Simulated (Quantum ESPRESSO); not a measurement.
# NiSn: parallel and opposed starts

Does NiSn prefer parallel or opposed moments, or none?

Method: PBEsol; plane waves with GBRV 1.5 PBEsol potentials, no spin-orbit coupling, in Quantum ESPRESSO 7.5.

## (1) The structure

It takes space group P6_3/mmc (No. 194, hexagonal). Conventional cell: a = 4.048 Å, b = 4.048 Å, c = 5.123 Å, α = 90.00°, β = 90.00°, γ = 120.00°. Nearest to Ni lie 2 Ni at 2.56 Å and 6 Sn at 2.67 Å. Nearest to Sn lie 6 Ni at 2.67 Å. Farther neighbours are not listed.

The cell comes from the Crystallography Open Database.

## (2) Run 1 (ferro ++)

The signs are those of the starting moments on the seeded atoms, the atoms that are given a moment.

Contents of pw.in:

```
&CONTROL
  calculation = 'scf'
  prefix = 'pwscf'
  outdir = './tmp'
  pseudo_dir = './pseudo'
  disk_io = 'nowf'
/
&SYSTEM
  ibrav = 0
  nat = 4
  ntyp = 2
  ecutwfc = 40
  ecutrho = 240
  nbnd = 59
  occupations = 'smearing'
  smearing = 'fd'
  degauss = 0.00367493
  nspin = 2
  starting_magnetization(1) = 0.0556
  starting_magnetization(2) = 0
/
&ELECTRONS
  conv_thr = 8d-09
  electron_maxstep = 150
  mixing_beta = 0.3
/
ATOMIC_SPECIES
Ni     58.6934 ni_pbesol_v1.4.uspp.F.UPF
Sn    118.7100 sn_pbesol_v1.4.uspp.F.UPF
CELL_PARAMETERS bohr
   7.6496113525    0.0000000000    0.0000000000
  -3.8248056762    6.6247577603    0.0000000000
   0.0000000000    0.0000000000    9.6810669365
ATOMIC_POSITIONS crystal
Ni      0.0000000000    0.0000000000    0.0000000000
Ni      0.0000000000    0.0000000000    0.5000000000
Sn      0.3333333333    0.6666666667    0.2500000000
Sn      0.6666666667    0.3333333333    0.7500000000
K_POINTS automatic
8 8 8 0 0 0
```

Command:

```bash
> OMP_NUM_THREADS=1 mpirun -n 4 pw.x -nk 4 -in pw.in > pw.out
```

Output:

```text
Program PWSCF v.7.5 starts

     Message from routine setup:
     using ibrav=0 with symmetry is DISCOURAGED, use correct ibrav instead

     K-points division:     npool     =       4
     Subspace diagonalization in iterative solution of the eigenvalue problem:

     G-vector sticks info
     --------------------
     sticks:   dense  smooth     PW     G-vecs:    dense   smooth      PW
     Sum         955     649    199                30797    16755    2763

     Using Slab Decomposition

     bravais-lattice index     =            0
     lattice parameter (alat)  =       7.6496  a.u.
     unit-cell volume          =     490.6057 (a.u.)^3
     number of atoms/cell      =            4
     number of atomic types    =            2
     number of electrons       =        64.00
     number of Kohn-Sham states=           59
     kinetic-energy cutoff     =      40.0000  Ry
     charge density cutoff     =     240.0000  Ry
     scf convergence threshold =      8.0E-09
     mixing beta               =       0.3000
     number of iterations used =            8  plain     mixing
     Exchange-correlation= SLA  PW   PSX  PSC
                           (   1   4  10   8   0   0   0)

     celldm(1)=   7.649611  celldm(2)=   0.000000  celldm(3)=   0.000000
     celldm(4)=   0.000000  celldm(5)=   0.000000  celldm(6)=   0.000000

     crystal axes: (cart. coord. in units of alat)
               a(1) = (   1.000000   0.000000   0.000000 )
               a(2) = (  -0.500000   0.866025   0.000000 )
               a(3) = (   0.000000   0.000000   1.265563 )

     reciprocal axes: (cart. coord. in units 2 pi/alat)
               b(1) = (  1.000000  0.577350 -0.000000 )
               b(2) = (  0.000000  1.154701  0.000000 )
               b(3) = (  0.000000 -0.000000  0.790162 )

     PseudoPot. # 1 for Ni read from file:
     ni_pbesol_v1.4.uspp.F.UPF
     Pseudo is Ultrasoft + core correction, Zval = 18.0
     Generated by new atomic code, or converted to UPF format
     Using radial grid of  865 points,  6 beta functions with:
                l(1) =   0
                l(2) =   0
                l(3) =   1
                l(4) =   1
                l(5) =   2
                l(6) =   2
     Q(r) pseudized with 10 coefficients,  rinner =    0.980   0.980   0.980
                                                       0.980   0.980

     PseudoPot. # 2 for Sn read from file:
     sn_pbesol_v1.4.uspp.F.UPF
     Pseudo is Ultrasoft + core correction, Zval = 14.0
     Generated by new atomic code, or converted to UPF format
     Using radial grid of  891 points,  6 beta functions with:
                l(1) =   0
                l(2) =   0
                l(3) =   1
                l(4) =   1
                l(5) =   2
                l(6) =   2
     Q(r) pseudized with  8 coefficients,  rinner =    1.350   1.350   1.350
                                                       1.350   1.350

     atomic species   valence    mass     pseudopotential
     Ni               18.00    58.69340     Ni( 1.00)
     Sn               14.00   118.71000     Sn( 1.00)

     Starting magnetic structure
     atomic species   magnetization
     Ni              0.056
     Sn              0.000

     24 Sym. Ops., with inversion, found (12 have fractional translation)

   Cartesian axes

     site n.     atom                  positions (alat units)
         1        Ni     tau(   1) = (   0.0000000   0.0000000   0.0000000  )
         2        Ni     tau(   2) = (   0.0000000   0.0000000   0.6327816  )
         3        Sn     tau(   3) = (  -0.0000000   0.5773503   0.3163908  )
         4        Sn     tau(   4) = (   0.5000000   0.2886751   0.9491724  )

     number of k points=    50  Fermi-Dirac smearing, width (Ry)=  0.0037
                       cart. coord. in units 2pi/alat
        k(    1) = (   0.0000000   0.0000000   0.0000000), wk =   0.0019531
        k(    2) = (   0.0000000   0.0000000   0.0987703), wk =   0.0039062
        k(    3) = (   0.0000000   0.0000000   0.1975405), wk =   0.0039062
        k(    4) = (   0.0000000   0.0000000   0.2963108), wk =   0.0039062
        k(    5) = (   0.0000000   0.0000000  -0.3950810), wk =   0.0019531
        [... 45 further k-points ...]

     Dense  grid:    30797 G-vectors     FFT dimensions: (  40,  40,  48)

     Smooth grid:    16755 G-vectors     FFT dimensions: (  32,  32,  40)

     Check: negative core charge=   -0.000005
     Generating pointlists ...
     new r_m :   0.2610 (alat units)  1.9967 (a.u.) for type    1
     new r_m :   0.2716 (alat units)  2.0774 (a.u.) for type    2

     Initial potential from superposition of free atoms

     starting charge      57.9999, renormalised to      64.0000
     Starting wfcs are   44 randomized atomic wfcs +   15 random wfcs

     Self-consistent Calculation

     iteration #  1     ecut=    40.00 Ry     beta= 0.30
     Davidson diagonalization with overlap
     ethr =  1.00E-02,  avg # of iterations =  7.7

     total energy              =    -973.66684207 Ry
     estimated scf accuracy    <     104.12803326 Ry

     total magnetization       =     0.19 Bohr mag/cell
     absolute magnetization    =     0.26 Bohr mag/cell

     iteration #  2     ecut=    40.00 Ry     beta= 0.30
     Davidson diagonalization with overlap
     ethr =  1.00E-02,  avg # of iterations =  3.0

     total energy              =   -1003.66481719 Ry
     estimated scf accuracy    <      32.74423730 Ry

     total magnetization       =     0.11 Bohr mag/cell
     absolute magnetization    =     0.12 Bohr mag/cell

     iteration #  3     ecut=    40.00 Ry     beta= 0.30
     Davidson diagonalization with overlap
     ethr =  1.00E-02,  avg # of iterations =  2.0

     total energy              =   -1002.42090962 Ry
     estimated scf accuracy    <       6.73308301 Ry

     total magnetization       =     0.06 Bohr mag/cell
     absolute magnetization    =     0.13 Bohr mag/cell

     [... further iterations left out ...]

     iteration # 14     ecut=    40.00 Ry     beta= 0.30
     Davidson diagonalization with overlap
     ethr =  1.68E-06,  avg # of iterations =  1.1

     total energy              =   -1004.06232774 Ry
     estimated scf accuracy    <       0.00000640 Ry

     total magnetization       =     0.00 Bohr mag/cell
     absolute magnetization    =     0.00 Bohr mag/cell

     iteration # 15     ecut=    40.00 Ry     beta= 0.30
     Davidson diagonalization with overlap
     ethr =  9.99E-09,  avg # of iterations =  2.1

     total energy              =   -1004.06232908 Ry
     estimated scf accuracy    <       0.00000033 Ry

     total magnetization       =    -0.00 Bohr mag/cell
     absolute magnetization    =     0.00 Bohr mag/cell

     iteration # 16     ecut=    40.00 Ry     beta= 0.30
     Davidson diagonalization with overlap
     ethr =  5.23E-10,  avg # of iterations =  2.4

     total energy              =   -1004.06232914 Ry
     estimated scf accuracy    <       0.00000002 Ry

     total magnetization       =    -0.00 Bohr mag/cell
     absolute magnetization    =     0.00 Bohr mag/cell

     iteration # 17     ecut=    40.00 Ry     beta= 0.30
     Davidson diagonalization with overlap
     ethr =  2.65E-11,  avg # of iterations =  3.3

     Magnetic moment per site  (integrated on atomic sphere of radius R)
     atom   1 (R=0.261)  charge= 16.8477  magn= -0.0000
     atom   2 (R=0.261)  charge= 16.8477  magn= -0.0000
     atom   3 (R=0.272)  charge= 11.3491  magn= -0.0000
     atom   4 (R=0.272)  charge= 11.3491  magn= -0.0000

     End of self-consistent calculation

     Number of k-points >= 100: set verbosity='high' to print the bands.

     the Fermi energy is    13.0771 ev

!    total energy              =   -1004.06232916 Ry
     estimated scf accuracy    <          5.7E-09 Ry
     smearing contrib. (-TS)   =      -0.00108604 Ry
     internal energy E=F+TS    =   -1004.06124311 Ry

     The total energy is F=E-TS. E is the sum of the following terms:
     one-electron contribution =    -617.95708847 Ry
     hartree contribution      =     349.13007908 Ry
     xc contribution           =    -155.61953678 Ry
     ewald contribution        =    -579.61469695 Ry

     total magnetization       =    -0.00 Bohr mag/cell
     absolute magnetization    =     0.00 Bohr mag/cell

     convergence has been achieved in  17 iterations

=------------------------------------------------------------------------------=
   JOB DONE.
=------------------------------------------------------------------------------=
```

Elapsed: 65 s, on 4 MPI ranks of Intel Xeon Platinum 8488C (Sapphire Rapids), shared host; peak memory 0.58 GiB; 4.3 min of CPU time.

The spin moment in the atom's sphere vanishes on all atoms.

This step gave:

- smearing term TS: 0.01478 eV
- magnetization: 0 μB
- absolute magnetization: 0 μB
- final state: non-magnetic

## (3) Run 2 (antiferro q=(0,1/2,0) +−−+)

The cell is doubled to 8 atoms to hold this order. The wavevector q is in fractions of the reciprocal vectors of the crystal's primitive cell, as the cells of these inputs are built from it; moments change sign between cells as cos(2π q·R).

Contents of pw.in:

```
&CONTROL
  calculation = 'scf'
  prefix = 'pwscf'
  outdir = './tmp'
  pseudo_dir = './pseudo'
  disk_io = 'nowf'
/
&SYSTEM
  ibrav = 0
  nat = 8
  ntyp = 3
  ecutwfc = 40
  ecutrho = 240
  nbnd = 95
  occupations = 'smearing'
  smearing = 'fd'
  degauss = 0.00367493
  nspin = 2
  starting_magnetization(1) = 0.0556
  starting_magnetization(2) = -0.0556
  starting_magnetization(3) = 0
/
&ELECTRONS
  conv_thr = 1.6d-08
  electron_maxstep = 150
  mixing_beta = 0.3
/
ATOMIC_SPECIES
Ni1    58.6934 ni_pbesol_v1.4.uspp.F.UPF
Ni2    58.6934 ni_pbesol_v1.4.uspp.F.UPF
Sn    118.7100 sn_pbesol_v1.4.uspp.F.UPF
CELL_PARAMETERS bohr
   7.6496113525    0.0000000000    0.0000000000
  -7.6496113525   13.2495155206    0.0000000000
   0.0000000000    0.0000000000    9.6810669365
ATOMIC_POSITIONS crystal
Ni1     0.0000000000    0.0000000000    0.0000000000
Ni2     0.0000000000    0.5000000000    0.0000000000
Ni2     0.0000000000    0.0000000000    0.5000000000
Ni1     0.0000000000    0.5000000000    0.5000000000
Sn      0.3333333333    0.3333333334    0.2500000000
Sn      0.3333333333    0.8333333333    0.2500000000
Sn      0.6666666667    0.1666666666    0.7500000000
Sn      0.6666666667    0.6666666666    0.7500000000
K_POINTS automatic
8 4 8 0 0 0
```

Output:

```text
[banner, memory and clock lines left out]
Program PWSCF v.7.5 starts

     Message from routine setup:
     using ibrav=0 with symmetry is DISCOURAGED, use correct ibrav instead

     bravais-lattice index     =            0
     lattice parameter (alat)  =       7.6496  a.u.
     unit-cell volume          =     981.2114 (a.u.)^3
     number of atoms/cell      =            8
     number of atomic types    =            3
     number of electrons       =       128.00
     number of Kohn-Sham states=           95
     kinetic-energy cutoff     =      40.0000  Ry
     charge density cutoff     =     240.0000  Ry
     scf convergence threshold =      1.6E-08
     mixing beta               =       0.3000
     number of iterations used =            8  plain     mixing
     Exchange-correlation= SLA  PW   PSX  PSC
                           (   1   4  10   8   0   0   0)

     celldm(1)=   7.649611  celldm(2)=   0.000000  celldm(3)=   0.000000
     celldm(4)=   0.000000  celldm(5)=   0.000000  celldm(6)=   0.000000

     crystal axes: (cart. coord. in units of alat)
               a(1) = (   1.000000   0.000000   0.000000 )
               a(2) = (  -1.000000   1.732051   0.000000 )
               a(3) = (   0.000000   0.000000   1.265563 )

     reciprocal axes: (cart. coord. in units 2 pi/alat)
               b(1) = (  1.000000  0.577350 -0.000000 )
               b(2) = (  0.000000  0.577350  0.000000 )
               b(3) = (  0.000000 -0.000000  0.790162 )

     PseudoPot. # 1 for Ni read from file:
     ni_pbesol_v1.4.uspp.F.UPF
     Pseudo is Ultrasoft + core correction, Zval = 18.0

     PseudoPot. # 2 for Ni read from file:
     ni_pbesol_v1.4.uspp.F.UPF
     Pseudo is Ultrasoft + core correction, Zval = 18.0

     PseudoPot. # 3 for Sn read from file:
     sn_pbesol_v1.4.uspp.F.UPF
     Pseudo is Ultrasoft + core correction, Zval = 14.0

     atomic species   valence    mass     pseudopotential
     Ni1              18.00    58.69340     Ni( 1.00)
     Ni2              18.00    58.69340     Ni( 1.00)
     Sn               14.00   118.71000     Sn( 1.00)

     Starting magnetic structure
     atomic species   magnetization
     Ni1             0.056
     Ni2            -0.056
     Sn              0.000

      8 Sym. Ops., with inversion, found ( 4 have fractional translation)

   Cartesian axes

     site n.     atom                  positions (alat units)
         1        Ni1    tau(   1) = (   0.0000000   0.0000000   0.0000000  )
         2        Ni2    tau(   2) = (  -0.5000000   0.8660254   0.0000000  )
         3        Ni2    tau(   3) = (   0.0000000   0.0000000   0.6327816  )
         4        Ni1    tau(   4) = (  -0.5000000   0.8660254   0.6327816  )
         5        Sn     tau(   5) = (  -0.0000000   0.5773503   0.3163908  )
         6        Sn     tau(   6) = (  -0.5000000   1.4433757   0.3163908  )
         7        Sn     tau(   7) = (   0.5000000   0.2886751   0.9491724  )
         8        Sn     tau(   8) = (   0.0000000   1.1547005   0.9491724  )

     number of k points=    65  Fermi-Dirac smearing, width (Ry)=  0.0037
                       cart. coord. in units 2pi/alat
        k(    1) = (   0.0000000   0.0000000   0.0000000), wk =   0.0039062
        k(    2) = (   0.0000000   0.0000000   0.0987703), wk =   0.0078125
        k(    3) = (   0.0000000   0.0000000   0.1975405), wk =   0.0078125
        k(    4) = (   0.0000000   0.0000000   0.2963108), wk =   0.0078125
        k(    5) = (   0.0000000   0.0000000  -0.3950810), wk =   0.0039062
        [... 60 further k-points ...]

     Dense  grid:    61595 G-vectors     FFT dimensions: (  40,  80,  48)

     Smooth grid:    33573 G-vectors     FFT dimensions: (  32,  64,  40)

     Check: negative core charge=   -0.000005
     Generating pointlists ...
     new r_m :   0.2610 (alat units)  1.9967 (a.u.) for type    1
     new r_m :   0.2610 (alat units)  1.9967 (a.u.) for type    2
     new r_m :   0.2716 (alat units)  2.0774 (a.u.) for type    3

     Initial potential from superposition of free atoms

     starting charge     115.9998, renormalised to     128.0000
     Starting wfcs are   88 randomized atomic wfcs +    7 random wfcs

     Self-consistent Calculation

     iteration #  1     ecut=    40.00 Ry     beta= 0.30
     Davidson diagonalization with overlap
     ethr =  1.00E-02,  avg # of iterations =  7.8

     total energy              =   -1947.72123963 Ry
     estimated scf accuracy    <     207.38796020 Ry

     total magnetization       =    -0.00 Bohr mag/cell
     absolute magnetization    =     0.59 Bohr mag/cell

     iteration #  2     ecut=    40.00 Ry     beta= 0.30
     Davidson diagonalization with overlap
     ethr =  1.00E-02,  avg # of iterations =  3.0

     total energy              =   -2007.39383593 Ry
     estimated scf accuracy    <      64.84667302 Ry

     total magnetization       =    -0.00 Bohr mag/cell
     absolute magnetization    =     0.20 Bohr mag/cell

     [... further iterations left out ...]

     iteration # 17     ecut=    40.00 Ry     beta= 0.30
     Davidson diagonalization with overlap
     ethr =  4.69E-11,  avg # of iterations =  2.0

     total energy              =   -2008.12465822 Ry
     estimated scf accuracy    <       0.00000003 Ry

     total magnetization       =     0.00 Bohr mag/cell
     absolute magnetization    =     0.00 Bohr mag/cell

     iteration # 18     ecut=    40.00 Ry     beta= 0.30
     Davidson diagonalization with overlap
     ethr =  2.71E-11,  avg # of iterations =  2.0

     Magnetic moment per site  (integrated on atomic sphere of radius R)
     atom   1 (R=0.261)  charge= 16.8477  magn=  0.0001
     atom   2 (R=0.261)  charge= 16.8477  magn= -0.0001
     atom   3 (R=0.261)  charge= 16.8477  magn= -0.0001
     atom   4 (R=0.261)  charge= 16.8477  magn=  0.0001
     atom   5 (R=0.272)  charge= 11.3491  magn= -0.0000
     atom   6 (R=0.272)  charge= 11.3491  magn= -0.0000
     atom   7 (R=0.272)  charge= 11.3491  magn= -0.0000
     atom   8 (R=0.272)  charge= 11.3491  magn= -0.0000

     End of self-consistent calculation

     Number of k-points >= 100: set verbosity='high' to print the bands.

     the Fermi energy is    13.0771 ev

!    total energy              =   -2008.12465827 Ry
     estimated scf accuracy    <          6.6E-09 Ry
     smearing contrib. (-TS)   =      -0.00217206 Ry
     internal energy E=F+TS    =   -2008.12248622 Ry

     The total energy is F=E-TS. E is the sum of the following terms:
     one-electron contribution =   -1235.91570131 Ry
     hartree contribution      =     698.26185091 Ry
     xc contribution           =    -311.23924195 Ry
     ewald contribution        =   -1159.22939386 Ry

     total magnetization       =     0.00 Bohr mag/cell
     absolute magnetization    =     0.00 Bohr mag/cell

     convergence has been achieved in  18 iterations
```

Wall time 6.1 min (4 MPI ranks); peak memory 1.4 GiB.

Spin moment in the atom's sphere by atom:

```
atom  spin moment in the atom's sphere (μB)
 Ni1                                 0.0001
 Ni2                                -0.0001
 Ni3                                -0.0001
 Ni4                                 0.0001
 Sn5                                 0.0000
 Sn6                                 0.0000
 Sn7                                 0.0000
 Sn8                                 0.0000
```

Numbers from this step:

| Property | Result |
| --- | --- |
| smearing term TS | 0.02955 eV |
| magnetization | 0 μB |
| absolute magnetization | 0 μB |
| final state | non-magnetic |

(Continued in part 2 of 2.)

[Logs and program files are shortened in this print: banners, set-up blocks, solver, clock and traceback lines can be left out without a mark of their own.]

[Logs are printed without paths, hosts, clocks, repeated set-up lines and the standing remarks that a program may print on its own settings, such as how far it seeks lower states.]

[Hosts, paths, dates, database ids (printed as entryN), source tags and the programs' standing remarks are cut or masked in the printed files.]

[Where a cell is said to come from a database of computed structures, the database is the Materials Project.]
